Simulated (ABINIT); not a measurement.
# KF (Pm-3m): G0W0 in ABINIT against the bands in the screening

Wanted: the cheapest bands in the screening that holds the gap of KF (Pm-3m).

Main program and level: ABINIT 10.8.3; LDA and many-body steps on it, plane waves.

## 1. The structure

The structure is cubic, space group Pm-3m (No. 221). The conventional cell has a = 3.259 Å, b = 3.259 Å, c = 3.259 Å, α = 90.00°, β = 90.00°, γ = 90.00°. Nearest to K lie 8 F at 2.82 Å. Nearest to F lie 8 K at 2.82 Å. Farther neighbours and most contacts between anions are not listed.

The cell and positions are those that the Materials Project relaxed with its own functionals (PBE, PBE+U or r2SCAN), kept fixed. This is not the form that KF usually takes at ambient conditions.

## 2. Screening, 4×4×4 mesh, 16 bands, screening to 106.1 eV

This step: ABINIT 10.8.3; RPA screening on LDA, plane waves, norm-conserving pseudopotentials.

The RPA dielectric matrix is built and inverted for each q.

run.abi reads:

```
acell 3*1.0 Angstrom
rprim 
  3.258955000000 0.000000000000 0.000000000000
  0.000000000000 3.258955000000 0.000000000000
  0.000000000000 0.000000000000 3.258955000000
ntypat 2
znucl 19 9
natom 2
typat 1 2
xred 
  0.000000000000 0.000000000000 0.000000000000
  0.500000000000 0.500000000000 0.500000000000
pp_dirpath "pseudos"
pseudos "K.upf, F.upf"
ecut 36
ngkpt 4 4 4
nshiftk 1
shiftk 0 0 0
kptopt 1
chksymbreak 0
istwfk *1
occopt 1
irdwfk 1
optdriver 3
nband 16
ecuteps 3.9
inclvkb 2
awtr 1
symchi 1
indata_prefix "in"
outdata_prefix "out"
tmpdata_prefix "tmp"
```

Command:

```bash
OMP_NUM_THREADS=1 mpirun -n 4 abinit run.abi > log
```

What it wrote:

```text
.Version 10.8.3 of ABINIT. v10.8.2 released Aug 2026.

 Symmetries : space group Pm -3 m (#221); Bravais cP (primitive cubic)
[... echo of the input left out ...]
== DATASET  1 ==================================================================
-   mpi_nproc: 4, omp_nthreads: 1 (-1 if OMP is not activated)

--- !DatasetInfo
iteration_state: {dtset: 1, }
dimensions: {natom: 2, nkpt: 10, mband: 16, nsppol: 1, nspinor: 1, nspden: 1, mpw: 2469, }
cutoff_energies: {ecut:  36.0, pawecutdg:  -1.0, }
electrons: {nelect:   1.60000000E+01, charge:   0.00000000E+00, occopt:   1.00000000E+00, tsmear:   1.00000000E-02, }

 SCREENING: Calculation of the susceptibility and dielectric matrices

 Based on a program developped by R.W. Godby, V. Olevano, G. Onida, and L. Reining.
 Incorporated in ABINIT by V. Olevano, G.-M. Rignanese, and M. Torrent.
.Using double precision arithmetic ; gwpc =  8

[... cell and pseudopotentials left out ...]
--------------------------------------------------------------------------------

 ==== K-mesh for the wavefunctions ====
 Number of points in the irreducible wedge :    10
[... list of points left out ...]
 Together with 48 symmetry operations and time-reversal symmetry
 yields    64 points in the full Brillouin Zone.

 ==== Q-mesh for the screening function ====
 Number of points in the irreducible wedge :    10
[... list of points left out ...]
 Together with 48 symmetry operations and time-reversal symmetry
 yields    64 points in the full Brillouin Zone.

 setmesh: FFT mesh size selected  =    24x   24x   24
          total number of points  =        13824

 vcoul_init : cutoff-mode = AUXILIARY_FUNCTION
 q-points for optical limit:   1
     1)      0.000010    0.000020    0.000030

- screening: taking advantage of time-reversal symmetry
- Maximum band index for partially occupied states nbvw = 8
- Remaining bands to be divided among processors   nbcw = 8
- Number of bands treated by each node ~2

 Number of electrons calculated from density =   16.0000; Expected =   16.0000
 average of density, n =  0.068500
 r_s =    1.5161
 omega_plasma =   25.2464 [eV]

 calculating chi0 at frequencies [eV] :
  1    0.000000E+00    0.000000E+00
  2    0.000000E+00    2.524642E+01

--------------------------------------------------------------------------------
  q-point number  1        q = ( 0.000000, 0.000000, 0.000000) [r.l.u.]
--------------------------------------------------------------------------------
[... chi0 elements left out ...]
 For q-point:  0.000010 0.000020 0.000030
  dielectric constant =   1.9887
  dielectric constant without local fields =   2.1591

  Average fulfillment of the sum rule on Im[epsilon] for q-point    1 :     16.64  [%]
[... wings left out ...]
  q-point number  2        q = ( 0.250000, 0.000000, 0.000000) [r.l.u.]
--------------------------------------------------------------------------------
[... chi0 elements left out ...]
  Average fulfillment of the sum rule on Im[epsilon] for q-point    2 :     38.03  [%]

 [... 8 further q-points ...]
```

Wall time 2.8 s (4 MPI ranks of Arm Neoverse V2, shared host); peak memory 0.1 GiB.

This step gave:

| Item | Value |
| --- | --- |
| ε∞ with local fields, on this mesh, along the program's q direction | 1.989 |
| the same without local fields | 2.159 |
| plasma frequency | 25.25 eV |
| plane waves in the screening matrix | 81 |

Local fields lower ε∞ by 8 %. On a Γ-centred mesh this coarse the value itself is usually too large, while a short band sum pulls it down.

## 3. 16 bands

The self-energy is evaluated for the states that the input lists, and the levels follow from it, in one-shot runs by the linearised quasiparticle equation.

This step: G0W0 on LDA, plane waves, norm-conserving pseudopotentials.

Changes to run.abi since step 2:

```diff
@@ -23,8 +23,17 @@
 irdwfk 1
-optdriver 3
-nband 16
+optdriver 4
+nband 27
+gwcalctyp 0
+ecutsigx 36
+symsigma 1
+nkptgw 2
+kptgw 
+  0.5000000000 0.5000000000 0.0000000000
+  0.0000000000 0.0000000000 0.0000000000
+bdgw 
+  6 10
+  6 11
 ecuteps 3.9
-inclvkb 2
-awtr 1
-symchi 1
+irdscr 1
+ppmodel 1
 indata_prefix "in"
```

What it wrote:

```text
.Version 10.8.3 of ABINIT. v10.8.2 released Aug 2026.

 Symmetries : space group Pm -3 m (#221); Bravais cP (primitive cubic)
[... echo of the input left out ...]
== DATASET  1 ==================================================================
-   mpi_nproc: 4, omp_nthreads: 1 (-1 if OMP is not activated)

--- !DatasetInfo
iteration_state: {dtset: 1, }
dimensions: {natom: 2, nkpt: 10, mband: 27, nsppol: 1, nspinor: 1, nspden: 1, mpw: 2469, }
cutoff_energies: {ecut:  36.0, pawecutdg:  -1.0, }
electrons: {nelect:   1.60000000E+01, charge:   0.00000000E+00, occopt:   1.00000000E+00, tsmear:   1.00000000E-02, }

 SIGMA: Calculation of the GW corrections

 Based on a program developped by R.W. Godby, V. Olevano, G. Onida, and L. Reining.
 Incorporated in ABINIT by V. Olevano, G.-M. Rignanese, and M. Torrent.
.Using double precision arithmetic ; gwpc =  8

[... cell and pseudopotentials left out ...]
--------------------------------------------------------------------------------

 ==== K-mesh for the wavefunctions ====
 Number of points in the irreducible wedge :    10
[... list of points left out ...]
 Together with 48 symmetry operations and time-reversal symmetry
 yields    64 points in the full Brillouin Zone.

 ==== Q-mesh for screening function ====
 Number of points in the irreducible wedge :    10
[... list of points left out ...]
 Together with 48 symmetry operations and time-reversal symmetry
 yields    64 points in the full Brillouin Zone.

 vcoul_init : cutoff-mode = AUXILIARY_FUNCTION
 q-points for optical limit:   1
     1)      0.000010    0.000020    0.000030
 setmesh: FFT mesh size selected  =    36x   36x   36
          total number of points  =        46656

 Number of electrons calculated from density =   16.0000; Expected =   16.0000
 average of density, n =  0.068500
 r_s =    1.5161
 omega_plasma =   25.2464 [eV]

 === KS Band Gaps ===
  >>>> For spin  1
   Minimum direct gap =   5.9874 [eV], located at k-point      :   0.0000  0.0000  0.0000
   Fundamental gap    =   5.9367 [eV], Top of valence bands at :   0.5000  0.5000  0.0000
                                       Bottom of conduction at :   0.0000  0.0000  0.0000
 SIGMA fundamental parameters:
 PLASMON POLE MODEL  1
 number of plane-waves for SigmaX                 2469
 number of plane-waves for SigmaC and W             81
 number of plane-waves for wavefunctions          2469
 number of bands                                    27
 number of independent spin polarizations            1
 number of spinorial components                      1
 number of k-points in IBZ                          10
 number of q-points in IBZ                          10
 number of symmetry operations                      48
 number of k-points in BZ                           64
 number of q-points in BZ                           64
 number of frequencies for dSigma/dE                 9
 frequency step for dSigma/dE [eV]                0.25
 number of omega for Sigma on real axis              0
 max omega for Sigma on real axis  [eV]           0.00
 zcut for avoiding poles [eV]                     0.10

 EPSILON^-1 parameters (SCR file):
 dimension of the eps^-1 matrix on file             81
 dimension of the eps^-1 matrix used                81
 number of plane-waves for wavefunctions          2469
 number of bands                                    16
 number of q-points in IBZ                          10
 number of frequencies                               2
 number of real frequencies                          1
 number of imag frequencies                          1

 matrix elements of self-energy operator (all in [eV])

 Perturbative Calculation

--- !SelfEnergy_ee
iteration_state: {dtset: 1, }
kpoint     : [   0.500,    0.500,    0.000, ]
spin       : 1
KS_gap     :    8.292
QP_gap     :   13.734
Delta_QP_KS:    5.442
data: !SigmaeeData |
     Band     E0 <VxcDFT>   SigX SigC(E0)      Z dSigC/dE  Sig(E)    E-E0       E
        6   0.146 -20.671 -28.402   4.840   0.791  -0.265 -22.957  -2.286  -2.140
        7   0.146 -20.671 -28.402   4.840   0.791  -0.265 -22.957  -2.286  -2.140
        8   0.768 -21.873 -29.688   5.031   0.789  -0.268 -24.070  -2.197  -1.429
        9   9.060 -11.169  -5.336  -2.200   0.893  -0.120  -7.924   3.245  12.305
       10   9.526 -10.662  -4.631  -2.399   0.892  -0.122  -7.424   3.239  12.765

--- !SelfEnergy_ee
iteration_state: {dtset: 1, }
kpoint     : [   0.000,    0.000,    0.000, ]
spin       : 1
KS_gap     :    5.987
QP_gap     :   10.580
Delta_QP_KS:    4.592
data: !SigmaeeData |
     Band     E0 <VxcDFT>   SigX SigC(E0)      Z dSigC/dE  Sig(E)    E-E0       E
        6   0.717 -21.747 -29.513   4.977   0.790  -0.266 -23.950  -2.203  -1.486
        7   0.717 -21.747 -29.513   4.977   0.790  -0.266 -23.950  -2.203  -1.486
        8   0.717 -21.747 -29.513   4.977   0.790  -0.266 -23.950  -2.203  -1.486
        9   6.705 -10.046  -4.987  -2.387   0.894  -0.118  -7.656   2.390   9.094
       10   8.882 -10.760  -4.750  -2.258   0.893  -0.120  -7.409   3.351  12.233
       11   8.882 -10.760  -4.750  -2.258   0.893  -0.120  -7.409   3.351  12.233

== END DATASET(S) ==============================================================
================================================================================

 -outvars: echo values of variables after computation  --------
           etotal      0.0000000000E+00
            nband          27
             nkpt          10
          spgroup         221
 [... the other variables as echoed above ...]

 Calculation completed.
```

Elapsed: 2.5 s, on 4 MPI ranks; peak memory 0.13 GiB; 9.7 s of CPU time.

Numbers from this step:

| Quantity | Value |
| --- | --- |
| G0W0 gap on the points computed | 10.52 eV |
| starting gap on the mesh | 5.937 eV |
| k of the valence top | 0.5, 0.5, 0 |
| k of the conduction bottom | 0, 0, 0 |
| Z at the valence top | 0.789 |
| Z at the conduction bottom | 0.894 |
| least direct G0W0 gap on the computed points | 10.58 eV |

The gap on the mesh goes from 5.94 eV to 10.52 eV, a correction of +4.59 eV.

## 4. Screening, 4×4×4 mesh, 27 bands, screening to 106.1 eV

This step: RPA screening on LDA, plane waves, norm-conserving pseudopotentials.

Changes to run.abi since step 3:

```diff
@@ -23,17 +23,8 @@
 irdwfk 1
-optdriver 4
+optdriver 3
 nband 27
-gwcalctyp 0
-ecutsigx 36
-symsigma 1
-nkptgw 2
-kptgw 
-  0.5000000000 0.5000000000 0.0000000000
-  0.0000000000 0.0000000000 0.0000000000
-bdgw 
-  6 10
-  6 11
 ecuteps 3.9
-irdscr 1
-ppmodel 1
+inclvkb 2
+awtr 1
+symchi 1
 indata_prefix "in"
```

What it wrote:

```text
.Version 10.8.3 of ABINIT. v10.8.2 released Aug 2026.

 Symmetries : space group Pm -3 m (#221); Bravais cP (primitive cubic)
[... echo of the input left out ...]
== DATASET  1 ==================================================================
-   mpi_nproc: 4, omp_nthreads: 1 (-1 if OMP is not activated)

--- !DatasetInfo
iteration_state: {dtset: 1, }
dimensions: {natom: 2, nkpt: 10, mband: 27, nsppol: 1, nspinor: 1, nspden: 1, mpw: 2469, }
cutoff_energies: {ecut:  36.0, pawecutdg:  -1.0, }
electrons: {nelect:   1.60000000E+01, charge:   0.00000000E+00, occopt:   1.00000000E+00, tsmear:   1.00000000E-02, }

 SCREENING: Calculation of the susceptibility and dielectric matrices

 Based on a program developped by R.W. Godby, V. Olevano, G. Onida, and L. Reining.
 Incorporated in ABINIT by V. Olevano, G.-M. Rignanese, and M. Torrent.
.Using double precision arithmetic ; gwpc =  8

[... cell and pseudopotentials left out ...]
--------------------------------------------------------------------------------

 ==== K-mesh for the wavefunctions ====
 Number of points in the irreducible wedge :    10
[... list of points left out ...]
 Together with 48 symmetry operations and time-reversal symmetry
 yields    64 points in the full Brillouin Zone.

 ==== Q-mesh for the screening function ====
 Number of points in the irreducible wedge :    10
[... list of points left out ...]
 Together with 48 symmetry operations and time-reversal symmetry
 yields    64 points in the full Brillouin Zone.

 setmesh: FFT mesh size selected  =    24x   24x   24
          total number of points  =        13824

 vcoul_init : cutoff-mode = AUXILIARY_FUNCTION
 q-points for optical limit:   1
     1)      0.000010    0.000020    0.000030

- screening: taking advantage of time-reversal symmetry
- Maximum band index for partially occupied states nbvw = 8
- Remaining bands to be divided among processors   nbcw = 19
- Number of bands treated by each node ~4

 Number of electrons calculated from density =   16.0000; Expected =   16.0000
 average of density, n =  0.068500
 r_s =    1.5161
 omega_plasma =   25.2464 [eV]

 calculating chi0 at frequencies [eV] :
  1    0.000000E+00    0.000000E+00
  2    0.000000E+00    2.524642E+01

--------------------------------------------------------------------------------
  q-point number  1        q = ( 0.000000, 0.000000, 0.000000) [r.l.u.]
--------------------------------------------------------------------------------
[... chi0 elements left out ...]
 For q-point:  0.000010 0.000020 0.000030
  dielectric constant =   2.0838
  dielectric constant without local fields =   2.2758

  Average fulfillment of the sum rule on Im[epsilon] for q-point    1 :     31.08  [%]
[... wings left out ...]
  q-point number  2        q = ( 0.250000, 0.000000, 0.000000) [r.l.u.]
--------------------------------------------------------------------------------
[... chi0 elements left out ...]
  Average fulfillment of the sum rule on Im[epsilon] for q-point    2 :     51.37  [%]

 [... 8 further q-points ...]
```

Wall time 4 s (4 MPI ranks); peak memory 0.43 GiB; 16 s of CPU time.

This step gave:

* ε∞ with local fields, on this mesh, along the program's q direction: 2.084
* the same without local fields: 2.276
* plasma frequency: 25.25 eV
* plane waves in the screening matrix: 81

(Part 1 of 2 ends here.)

[Paths, hosts, dates, memory and timing lines, banners, echoed tables and standing remarks are left out of the program output.]

[Logs are printed without paths, hosts, clocks, repeated set-up lines and the standing remarks that a program may print on its own settings, such as how far it seeks lower states.]

[Runs of the session that timed out or met a known fault of the program may be left out.]

[Hosts, paths, dates, database ids (printed as entryN), source tags and the programs' standing remarks are cut or masked in the printed files.]

[G0W0 gaps are taken among the corrected bands and points alone; a level outside them can change the order at an edge.]

[Where the unnamed code stands beside ABINIT at settings called matched, ABINIT's density can come from a denser mesh and the files from another edition; pairs whose starting gaps differed by over 0.03 eV were left out, so agreement reads better than it is.]
